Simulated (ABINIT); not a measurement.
Two runs on AgBr (Fm-3m).

The database entry behind the starting cell differs from later determinations by our own check (about 0.6 % short of the room-temperature cell), so it need not match the best structure at ambient conditions.

```xyz
2
Lattice="0.0000 2.8702 2.8702 2.8702 0.0000 2.8702 2.8702 2.8702 0.0000" Properties=species:S:1:pos:R:3 pbc="T T T"
Ag    0.0000    0.0000    0.0000
Br    2.8702    2.8702    2.8702
```

The cell and positions come from the Crystallography Open Database and are kept as given unless a step says otherwise.

The first (ABINIT, G0W0 on LDA, norm-conserving files, 4×4×4 mesh, 70 bands, screening to 130.6 eV, Godby-Needs plasmon pole) moved the gap on the mesh from 0.37 eV to 1.65 eV.

**Question.** What gap does the second give (ABINIT, evGW on LDA, norm-conserving files, 4×4×4 mesh, 70 bands, screening to 130.6 eV, Godby-Needs plasmon pole, carried to self-consistency)?

2.21 eV, that is +0.56 eV from the first. Updating W too weakens the screening and widens the gap further.

The 4×4×4 mesh is coarse for this cell, which bears on the long-range parts of exchange and screening.

In the updated screening the q = 0 part is built from Kohn-Sham bands under a rigid shift, the other q from the quasiparticle levels.

Wall times in the study that this comes from, which may hold more runs than are used here (ABINIT, LDA, AgBr, 2 atoms, cutoff 39 Ha), all on 8 MPI ranks of Arm Neoverse V1, shared host:

| run | k-mesh | bands | screening cutoff | frequencies | runs | wall time |
| --- | --- | --- | --- | --- | --- | --- |
| SCF | 6×6×6 | – | – | – | 1 | 8.7 s |
| states at fixed density | 4×4×4 | 76 | – | – | 1 | 12 s |
| screening | 4×4×4 | 70 | 4.8 Ha | plasmon pole | 1 | 13 s |
| G0W0 self-energy | 4×4×4 | 70 | 4.8 Ha | plasmon pole | 1 | 4.8 s |
| screening, one cycle | 4×4×4 | 70 | 4.8 Ha | plasmon pole | 6 | 4.2 to 12 s each |
| evGW self-energy, one cycle | 4×4×4 | 70 | 4.8 Ha | plasmon pole | 3 | 48 to 49 s each |

Each time is that of one step. Some steps read the files of earlier runs, which need not all be listed here.

[Paths, hosts, dates, memory and timing lines, banners, echoed tables and standing remarks are left out of the program output.]

[Logs are printed without paths, hosts, clocks, repeated set-up lines and the standing remarks that a program may print on its own settings, such as how far it seeks lower states.]

[Runs of the session that timed out or met a known fault of the program may be left out.]

[Hosts, paths, dates, database ids (printed as entryN), source tags and the programs' standing remarks are cut or masked in the printed files.]

[G0W0 gaps are taken among the corrected bands and points alone; a level outside them can change the order at an edge.]

[Where the unnamed code stands beside ABINIT at settings called matched, ABINIT's density can come from a denser mesh and the files from another edition; pairs whose starting gaps differed by over 0.03 eV were left out, so agreement reads better than it is.]
